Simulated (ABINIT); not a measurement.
BP (P6_3mc), treated twice.

```xyz
4
Lattice="3.1883 0.0000 0.0000 -1.5942 2.7612 0.0000 0.0000 0.0000 5.2901" Properties=species:S:1:pos:R:3 pbc="T T T"
B     1.5942    0.9204    2.6472
B     0.0000    1.8408    0.0022
P     1.5942    0.9204    4.6267
P     0.0000    1.8408    1.9816
```

The cell and positions are those that the Materials Project relaxed with its own functionals (PBE, PBE+U or r2SCAN), kept fixed. This is not the form that BP usually takes at ambient conditions.

The first (ABINIT, G0W0 on LDA, norm-conserving files, 6×6×4 mesh, 113 bands, screening to 125.2 eV, Godby-Needs plasmon pole) moved the gap on the mesh from 0.92 eV to 1.72 eV.

**Question.** What gap does the second give (ABINIT, G0W0 on LDA, norm-conserving files, 6×6×4 mesh, 401 bands, screening to 300.4 eV, Godby-Needs plasmon pole)?

1.87 eV, that is +0.15 eV from the first. More bands and a higher cutoff deepen the correlation part, unequally for the two edges.

The 6×6×4 mesh is coarse for this cell, which bears on the long-range parts of exchange and screening.

Wall times in the study that this comes from, which may hold more runs than are used here (ABINIT, LDA, BP, 4 atoms, k-mesh 6×6×4, cutoff 34 Ha), all on 8 MPI ranks of Arm Neoverse V1, shared host:

| run | bands | screening cutoff | frequencies | wall time |
| --- | --- | --- | --- | --- |
| SCF | – | – | – | 4.6 s |
| states at fixed density | 861 | – | – | 68 s |
| screening | 113 | 4.6 Ha | plasmon pole | 47 s |
| G0W0 self-energy | 113 | 4.6 Ha | plasmon pole | 13 s |
| screening | 401 | 11 Ha | plasmon pole | 14 min |
| G0W0 self-energy | 401 | 11 Ha | plasmon pole | 8.3 min |

Each time is that of one step. Some steps read the files of earlier runs, which need not all be listed here.

[Paths, hosts, dates, memory and timing lines, banners, echoed tables and standing remarks are left out of the program output.]

[Logs are printed without paths, hosts, clocks, repeated set-up lines and the standing remarks that a program may print on its own settings, such as how far it seeks lower states.]

[Runs of the session that timed out or met a known fault of the program may be left out.]

[Hosts, paths, dates, database ids (printed as entryN), source tags and the programs' standing remarks are cut or masked in the printed files.]

[G0W0 gaps are taken among the corrected bands and points alone; a level outside them can change the order at an edge.]

[Where the unnamed code stands beside ABINIT at settings called matched, ABINIT's density can come from a denser mesh and the files from another edition; pairs whose starting gaps differed by over 0.03 eV were left out, so agreement reads better than it is.]
